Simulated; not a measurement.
**NbAl3 with a Al vacancy: spectral function in the small cell's zone**

Aim: the bands of NbAl3 with a Al vacancy unfolded onto the small cell's zone, to see what the defect does to them.

Main program and level: unnamed code; DFT, PBEsol, plane-wave PAW, default files, scalar-relativistic.

This is a report of a sequence of runs, with most program output left out.

### Step 1. The host crystal

Symmetry: I4/mmm, No. 139, tetragonal system. Conventional cell: a = 3.834 Å, b = 3.834 Å, c = 8.585 Å, α = 90.00°, β = 90.00°, γ = 90.00°. Nearest to Nb lie 12 Al at 2.71 to 2.88 Å. Nearest to Al lie 8 Al at 2.71 to 2.88 Å and 4 Nb at 2.88 Å. Nearest to Al lie 4 Nb at 2.71 Å and 8 Al at 2.88 Å. Farther neighbours are not listed.

### Step 2. The host crystal

The perfect host is the reference for the supercell.

input.yaml reads:

```yaml
crystal:
  lattice:
    - [-1.9169829227, 1.9169829227, 4.2924503537]
    - [1.9169829227, -1.9169829227, 4.2924503537]
    - [1.9169829227, 1.9169829227, -4.2924503537]
  atoms:
    - { symbol: Nb, position: [0.0, 0.0, 0.0] }
    - { symbol: Al, position: [0.25, 0.75, 0.5] }
    - { symbol: Al, position: [0.75, 0.25, 0.5] }
    - { symbol: Al, position: [0.5, 0.5, 0.0] }
kpoints:
  mp_grid: { grid: [8, 8, 8] }
scf:
  occupations: { method: fermi_dirac, width: 0.05 }
  n_extra_bands: 4
hamiltonian:
  xc: pbesol
  pseudopotentials: { kind: paw }
output:
  forces: true
  stress: true
```

On the command line:

```sh
dft run input.yaml --threads 4 --pin off --max-ram 10240MiB --backend cpu --events-out ev --progress --plain --runs-dir out
```

Run time: 0.9 s. Hardware: 4 threads of AMD EPYC 7B13 (Zen 3), shared host; peak memory 0.44 GiB; 2.6 s of CPU time.

This step gave:

```yaml
free_energy: -6070.7966 eV
energy_at_zero_smearing: -6070.7949 eV
smearing_term_ts: 0.003291 eV
fermi_energy: 11.33 eV
symmetry_operations: 16
pressure: -0.9847 GPa
```

The run ends at a pressure of -0.98 GPa.

### Step 3. Relaxing the atoms

System of this step: Nb8Al23. The cell holds 31 atoms: 8 Nb and 23 Al. Cell: a = 7.668 Å, b = 7.668 Å, c = 8.585 Å, α = 90.0°, β = 90.0°, γ = 90.0°. It derives from NbAl3. How the cell was made: vacancy; removed: Al. Nearest the centre at fractional (0.250, 0.500, 0.750): Al14 at 2.71 Å, Al15 at 2.71 Å, Al16 at 2.71 Å, Al12 at 2.71 Å, Nb4 at 2.88 Å, Nb3 at 2.88 Å, Nb7 at 2.88 Å, Nb5 at 2.88 Å.

Atoms near a foreign or missing neighbour move off the ideal sites, so they are relaxed first.

input.yaml reads:

```yaml
crystal:
  lattice:
    - [7.6679316908, 0.0, 0.0]
    - [0.0, 7.6679316908, 0.0]
    - [0.0, 0.0, 8.5849007074]
  atoms:
    - { symbol: Nb, position: [0.0, 0.0, 0.0] }
    - { symbol: Nb, position: [0.5, 0.0, 0.0] }
    - { symbol: Nb, position: [0.0, 0.5, 0.0] }
    - { symbol: Nb, position: [0.25, 0.25, 0.5] }
    - { symbol: Nb, position: [0.5, 0.5, 0.0] }
    - { symbol: Nb, position: [0.75, 0.25, 0.5] }
    - { symbol: Nb, position: [0.25, 0.75, 0.5] }
    - { symbol: Nb, position: [0.75, 0.75, 0.5] }
[... 19 atom lines left out ...]
    - { symbol: Al, position: [0.5, 0.5, 0.5] }
    - { symbol: Al, position: [0.75, 0.25, 0.0] }
    - { symbol: Al, position: [0.25, 0.75, 0.0] }
    - { symbol: Al, position: [0.75, 0.75, 0.0] }
kpoints:
  mp_grid: { grid: [4, 4, 4] }
scf:
  occupations: { method: fermi_dirac, width: 0.05 }
  n_extra_bands: 31
hamiltonian:
  xc: pbesol
  pseudopotentials: { kind: paw }
output:
  forces: true
relax:
  f_tol: 0.04
  max_steps: 40
```

Wall time 73 s (4 threads); peak memory 1.9 GiB.

This run has no spin polarisation although its electron count is odd.

Step by step:

| step | energy less that of the first step (eV) | largest force component (eV/Å) |
| --- | --- | --- |
| 1 | 0.0000 | 0.3869 |
| 2 | -0.1806 | 0.5958 |
| 3 | -0.2633 | 0.1568 |
| 4 | -0.2687 | 0.0188 |
| 5 | -0.2687 | 0.0188 |

The run keeps the 8 symmetry operations that it works with, so distortions that break them were not tested.

The atoms that moved most (Å):

| atom | dx | dy | dz | length |
| --- | --- | --- | --- | --- |
| Al15 | -0.087 | -0.087 | 0.000 | 0.123 |
| Al12 | -0.087 | 0.087 | 0.000 | 0.123 |
| Al16 | 0.087 | -0.087 | 0.000 | 0.123 |
| Al14 | 0.087 | 0.087 | 0.000 | 0.123 |
| Al28 | -0.059 | 0.000 | 0.074 | 0.095 |
| Al30 | 0.000 | -0.059 | -0.074 | 0.095 |
| Al26 | 0.059 | 0.000 | 0.074 | 0.095 |
| Al27 | 0.000 | 0.059 | -0.074 | 0.095 |

Final coordinates:

```cif
data_structure
_symmetry_space_group_name_H-M 'P 1'
_symmetry_Int_Tables_number 1
_cell_length_a 7.6679
_cell_length_b 7.6679
_cell_length_c 8.5849
_cell_angle_alpha 90.000
_cell_angle_beta 90.000
_cell_angle_gamma 90.000
_cell_volume 504.77
loop_
_atom_site_label
_atom_site_type_symbol
_atom_site_fract_x
_atom_site_fract_y
_atom_site_fract_z
_atom_site_occupancy
Nb1 Nb 0.00154 0.00000 0.99985 1
Nb2 Nb 0.49846 0.00000 0.99985 1
Nb3 Nb 0.99421 0.50000 0.00489 1
Nb4 Nb 0.25000 0.24421 0.49511 1
Nb5 Nb 0.50579 0.50000 0.00489 1
Nb6 Nb 0.75000 0.25154 0.50015 1
Nb7 Nb 0.25000 0.75579 0.49511 1
Nb8 Nb 0.75000 0.74846 0.50015 1
Al9 Al 0.25000 0.00000 0.24730 1
Al10 Al 0.75000 0.00000 0.25000 1
Al11 Al 0.25000 0.50000 0.25000 1
Al12 Al 0.48865 0.26135 0.75000 1
Al13 Al 0.75000 0.50000 0.25270 1
Al14 Al 0.01135 0.26135 0.75000 1
Al15 Al 0.48865 0.73865 0.75000 1
Al16 Al 0.01135 0.73865 0.75000 1
Al17 Al 0.00041 0.25041 0.25000 1
Al18 Al 0.49959 0.25041 0.25000 1
Al19 Al 0.00041 0.74959 0.25000 1
Al20 Al 0.49959 0.74959 0.25000 1
Al21 Al 0.75000 0.50000 0.75057 1
Al22 Al 0.25000 0.00000 0.74943 1
Al23 Al 0.75000 0.00000 0.75000 1
Al24 Al 0.99787 0.00000 0.50309 1
Al25 Al 0.50213 0.00000 0.50309 1
Al26 Al 0.00772 0.50000 0.50867 1
Al27 Al 0.25000 0.25772 0.99133 1
Al28 Al 0.49228 0.50000 0.50867 1
Al29 Al 0.75000 0.24787 0.99691 1
Al30 Al 0.25000 0.74228 0.99133 1
Al31 Al 0.75000 0.75213 0.99691 1
```

Numbers from this step:

* free energy: -48038.9135 eV
* energy at zero smearing: -48038.8545 eV
* smearing term TS: 0.1179 eV
* Fermi energy: 10.64 eV
* symmetry operations: 8

The relaxation ends 8.7 meV an atom lower, with a largest force component of 0.019 eV/Å.

### Step 4. Effective bands

The supercell folds the bands of 8 small cells together. Projecting each state on the small cell's wave vectors undoes that and gives the initial-state part of what angle-resolved photoemission maps, without matrix elements.

input.yaml reads:

```yaml
crystal:
  lattice:
    - [7.6679316908, 0.0, 0.0]
    - [0.0, 7.6679316908, 0.0]
    - [0.0, 0.0, 8.5849007074]
  atoms:
    - { symbol: Nb, position: [0.0015390656, 0.0, -0.0001543232] }
    - { symbol: Nb, position: [0.4984609344, 0.0, -0.0001543232] }
    - { symbol: Nb, position: [-0.0057884514, 0.5, 0.0048871553] }
    - { symbol: Nb, position: [0.25, 0.2442115486, 0.4951128447] }
    - { symbol: Nb, position: [0.5057884514, 0.5, 0.0048871553] }
    - { symbol: Nb, position: [0.75, 0.2515390656, 0.5001543232] }
    - { symbol: Nb, position: [0.25, 0.7557884514, 0.4951128447] }
    - { symbol: Nb, position: [0.75, 0.7484609344, 0.5001543232] }
[... 19 atom lines left out ...]
    - { symbol: Al, position: [0.4922766381, 0.5, 0.5086747164] }
    - { symbol: Al, position: [0.75, 0.2478663033, -0.0030913483] }
    - { symbol: Al, position: [0.25, 0.7422766381, -0.0086747164] }
    - { symbol: Al, position: [0.75, 0.7521336967, -0.0030913483] }
kpoints:
  mp_grid: { grid: [4, 4, 4] }
scf:
  occupations: { method: fermi_dirac, width: 0.05 }
  n_extra_bands: 31
hamiltonian:
  xc: pbesol
  pseudopotentials: { kind: paw }
output:
  forces: true
  stress: true
  dos:
    projected:
      site_lists:
        Nb: [0, 1, 2, 3, 4, 5, 6, 7]
        Al: [8, 9, 10, 11, 12, 13, 14, 15, 16, 17, 18, 19, 20, 21, 22, 23, 24, 25, 26, 27, 28, 29, 30]
    de: 0.05
    e_range: [-30, 12]
    method: { smearing: { sigma: 0.1, scheme: gaussian } }
  eigenstates:
    kpoints:
      - [0.0, 0.0, 0.0]
      - [0.08333333, 0.08333333, 0.0]
      - [0.16666667, 0.16666667, 0.0]
      - [0.25, 0.25, 0.0]
      - [0.33333333, 0.33333333, 0.0]
      - [0.41666667, 0.41666667, 0.0]
      # [... 32 more points ...]
      - [-0.33287333, 0.0, 0.0]
      - [-0.199448, 0.0, 0.0]
    e_range: [-9.0, 4.0]
    unfold: { supercell_matrix: [[0, 2, 2], [2, 0, 2], [1, 1, 0]] }
```

It took 1.7 min on 4 threads; peak memory 2.8 GiB.

This step gave:

```
pressure                                       : -1.539 GPa
zero of energy                                 : Fermi level
share of occupied states in no projected shell : 0.0092 of the occupied states in the window
DOS at the Fermi level                         : 14.94 states/eV/cell
```

A(k,E), total over k along the path and E. Zero: Fermi level.

Ten even steps from '0' (0.0 eV⁻¹) to '9' (3.9 eV⁻¹), each cell a mean:
```
122014665100156563332112120015
675676201100120134218751200003
877553347877633520232874000021
000002431332113223003125000113
000000000023331000330001602241
310000000000000000001334699742
030000000000013333113001345422
005231000012221234540013684233
232102310132114211564256213565
541344554655454454113562000123
767554467423410122346742110000
137641010000321211021101112000
222456544201144101312200000100
100023310254211343021120000200
000001355653100000110011000020
000000011113100000100000000011
000000000011310002000002000002
000000024423331011000000200013
000000110000026630000000000133
000001200000000120000000124331
000012000000000001000000033300
000020000000000001200000110000
```
Columns: k along the path (Å⁻¹) from 0 to 4.63 (not evenly spaced); rows upwards: E (eV) from -8.7 to 3.36.

Peaks of A(k,E) at the labelled points: for each region the eleven nearest the zero at most, each over 6 % of that point's highest, less those above the energy where the solved bands run out; weight and spread sum the levels within three half widths or 0.3 eV, so near peaks share levels. Peaks of the spectral function, the first 40 of 65 rows:

| point | weight on | E (eV) | A (1/eV) | weight near the peak | rms spread of levels (eV) |
| --- | --- | --- | --- | --- | --- |
| Γ | total | -2.46 | 7.072 | 1.808 | 0.057 |
| Γ | total | -2.38 | 7.126 | 1.808 | 0.057 |
| Γ | total | -2.06 | 1.699 | 0.2 | 0.025 |
| Γ | total | -1.74 | 6.775 | 1.819 | 0.121 |
| Γ | total | -1.5 | 4.977 | 1.819 | 0.121 |
| Γ | total | -0.02 | 0.488 | 0.071 | 0.12 |
| Γ | total | 0.32 | 6.284 | 1.003 | 0.014 |
| Γ | total | 1.9 | 4.848 | 1.962 | 0.131 |
| Γ | total | 2.14 | 7.724 | 2.505 | 0.157 |
| Γ | total | 2.32 | 5.027 | 1.853 | 0.094 |
| Γ | total | 2.78 | 6.725 | 1.103 | 0.044 |
| X | total | -3.44 | 6.256 | 1.045 | 0.053 |
| X | total | -3.24 | 0.899 | 1.045 | 0.053 |
| X | total | -2.42 | 7.477 | 1.646 | 0.058 |
| X | total | -2.06 | 2.7 | 1.126 | 0.223 |
| X | total | -1.68 | 3.36 | 0.929 | 0.07 |
| X | total | -0.36 | 0.567 | 0.1 | 0.064 |
| X | total | 1.82 | 7.17 | 1.615 | 0.041 |
| X | total | 2.14 | 2.704 | 1.021 | 0.119 |
| X | total | 3.08 | 4.245 | 1.603 | 0.094 |
| X | total | 3.2 | 5.256 | 2.646 | 0.155 |
| X | total | 3.32 | 3.782 | 2.646 | 0.155 |
| P | total | -2.02 | 5.318 | 1.561 | 0.111 |
| P | total | -1.78 | 1.708 | 1.416 | 0.181 |
| P | total | -1.6 | 2.458 | 0.549 | 0.093 |
| P | total | -1.28 | 2.766 | 0.628 | 0.142 |
| P | total | -0.98 | 1.573 | 0.978 | 0.238 |
| P | total | -0.74 | 2.356 | 0.571 | 0.119 |
| P | total | 0.9 | 5.118 | 0.809 | 0 |
| P | total | 1.28 | 0.708 | 0.207 | 0.052 |
| P | total | 1.38 | 1.192 | 0.207 | 0.052 |
| P | total | 1.84 | 6.624 | 1.963 | 0.091 |
| P | total | 2.02 | 6.066 | 1.966 | 0.091 |
| N | total | -2.5 | 1.494 | 0.769 | 0.064 |
| N | total | -2.04 | 0.647 | 1.142 | 0.063 |
| N | total | -1.78 | 5.973 | 1.187 | 0.07 |
| N | total | -1.28 | 0.413 | 0.411 | 0.083 |
| N | total | -0.96 | 3.635 | 0.984 | 0.086 |
| N | total | -0.74 | 1.465 | 0.991 | 0.091 |
| N | total | -0.4 | 0.432 | 0.044 | 0.063 |

The DOS has structure finer than the step of the table below, so its rows give means over 2 eV, whole bins alone (the curve runs from -30.0 to 3.12 eV). Peaks (eV: height): total -3.9: 12.7, -1.5: 30.0, -0.9: 25.3, 1.8: 33.3; Al 3p -3.9: 5.76, -1.8: 13.0, -0.9: 9.43, 1.9: 8.31; Nb 4d -1.4: 15.0, -0.9: 14.2, 0.0: 11.1, 1.8: 21.3; Al 3s -7.0: 3.19, -6.3: 3.55, -4.5: 3.25, 2.8: 3.57; Nb 5s -9.1: 1.07, -8.3: 0.877, 1.8: 1.66, 2.9: 1.07.

* holds the states left over by the projection beside any projected weight of its own. The DOS by E, zero at the Fermi level; means over each step; values in states/eV/cell:

| E (eV) | total | Al 3p | Nb 4d | Al 3s | Nb 5s | Nb 5p* |
| --- | --- | --- | --- | --- | --- | --- |
| -12 | 0 | 0 | 0 | 0 | 0 | 0 |
| -10 | 1.04 | 0.227 | 0.00545 | 0.482 | 0.315 | 0.00713 |
| -8 | 5.03 | 2.19 | 0.234 | 1.92 | 0.601 | 0.0840 |
| -6 | 8.24 | 3.84 | 1.44 | 2.50 | 0.325 | 0.133 |
| -4 | 10.4 | 4.78 | 2.86 | 2.21 | 0.423 | 0.162 |
| -2 | 20.8 | 9.29 | 9.24 | 1.64 | 0.280 | 0.372 |
| 0 | 11.9 | 3.60 | 7.50 | 0.396 | 0.106 | 0.285 |
| 2 | 19.1 | 5.97 | 9.14 | 1.97 | 0.895 | 1.08 |

Sums over each group's atoms; a table of it gives point samples, which can step over narrow peaks. DOS of the group against E, zero at the Fermi level; values in states/eV:

| E (eV) | Al: Al 3p | Nb: Nb 4d | Al: Al 3s | Nb: Nb 5s |
| --- | --- | --- | --- | --- |
| -12 | 0 | 0 | 0 | 0 |
| -10 | 0.0131 | 3.3e-4 | 0.132 | 0.102 |
| -8 | 2.56 | 0.216 | 2.28 | 0.652 |
| -6 | 4.11 | 1.66 | 2.74 | 0.214 |
| -4 | 5.21 | 3.16 | 2.65 | 0.391 |
| -2 | 10.4 | 8.67 | 1.55 | 0.238 |
| 0 | 2.67 | 9.73 | 0.242 | 0.0363 |
| 2 | 7.48 | 14.3 | 1.59 | 1.30 |

This run's widths, added to any smearing of the DOS itself: Gaussian 0.3 eV, Lorentzian 0.2 eV plus 0.08 an eV of depth. Table of intensity by binding energy, zero at the Fermi level; values in % of the maximum within 13 eV:

| binding energy (eV) | 21.2 eV | 40.8 eV | 1486.7 eV | 8047.8 eV |
| --- | --- | --- | --- | --- |
| 0 | 44.8 | 43.0 | 42.2 | 35.3 |
| 2 | 72.0 | 73.9 | 75.7 | 86.6 |
| 4 | 25.7 | 29.1 | 36.8 | 76.6 |
| 6 | 13.3 | 17.0 | 25.5 | 67.3 |
| 8 | 3.66 | 6.59 | 14.1 | 56.4 |
| 10 | 0.844 | 1.55 | 3.93 | 18.8 |
| 12 | - | 0.438 | 0.781 | 2.80 |
| 14 | - | 0.244 | 0.391 | 1.23 |
| 16 | - | 0.161 | 0.245 | 0.719 |
| 18 | - | 0.115 | 0.170 | 0.476 |
| 20 | - | 0.0872 | 0.126 | 0.341 |
| 22 | - | 0.0684 | 0.0971 | 0.257 |
| 24 | - | 0.0552 | 0.0774 | 0.201 |
| 26 | - | 0.0455 | 0.0633 | 0.162 |
| 28 | - | 0.0382 | 0.0528 | 0.133 |

Maxima picked by a test of local sharpness, so broad peaks and shoulders can be missing; peaks within 0.45 eV of a curve's cut are left out. Valence peaks, by row:

| photon energy (eV) | binding energy (eV) | height (% of the maximum within 13 eV) | main shell | its share (%) |
| --- | --- | --- | --- | --- |
| 21.2 | 1.45 | 100 | Nb 4d | 98.52 |
| 21.2 | 0.95 | 96.74 | Nb 4d | 98.83 |
| 40.8 | 1.45 | 100 | Nb 4d | 90.71 |
| 40.8 | 0.95 | 95.22 | Nb 4d | 92.46 |
| 1487 | 6.1 | 25.55 | Al 3s | 50.34 |
| 1487 | 3.95 | 36.84 | Nb 4d | 58.73 |
| 1487 | 1.5 | 100 | Nb 4d | 86.98 |
| 8048 | 6.3 | 69.62 | Al 3s | 73.04 |
| 8048 | 4.3 | 78.63 | Al 3s | 64.2 |
| 8048 | 1.55 | 100 | Nb 4d | 56.77 |

(Continued in part 2 of 2.)

[Logs are printed without paths, hosts, clocks, repeated set-up lines and the standing remarks that a program may print on its own settings, such as how far it seeks lower states.]

[Hosts, paths, dates, database ids (printed as entryN), source tags and the programs' standing remarks are cut or masked in the printed files.]

[Maps of the electrostatic potential energy from the program leave out the sawtooth potential of an applied field or a dipole correction, so their vacuum need not be flat; work functions include it.]
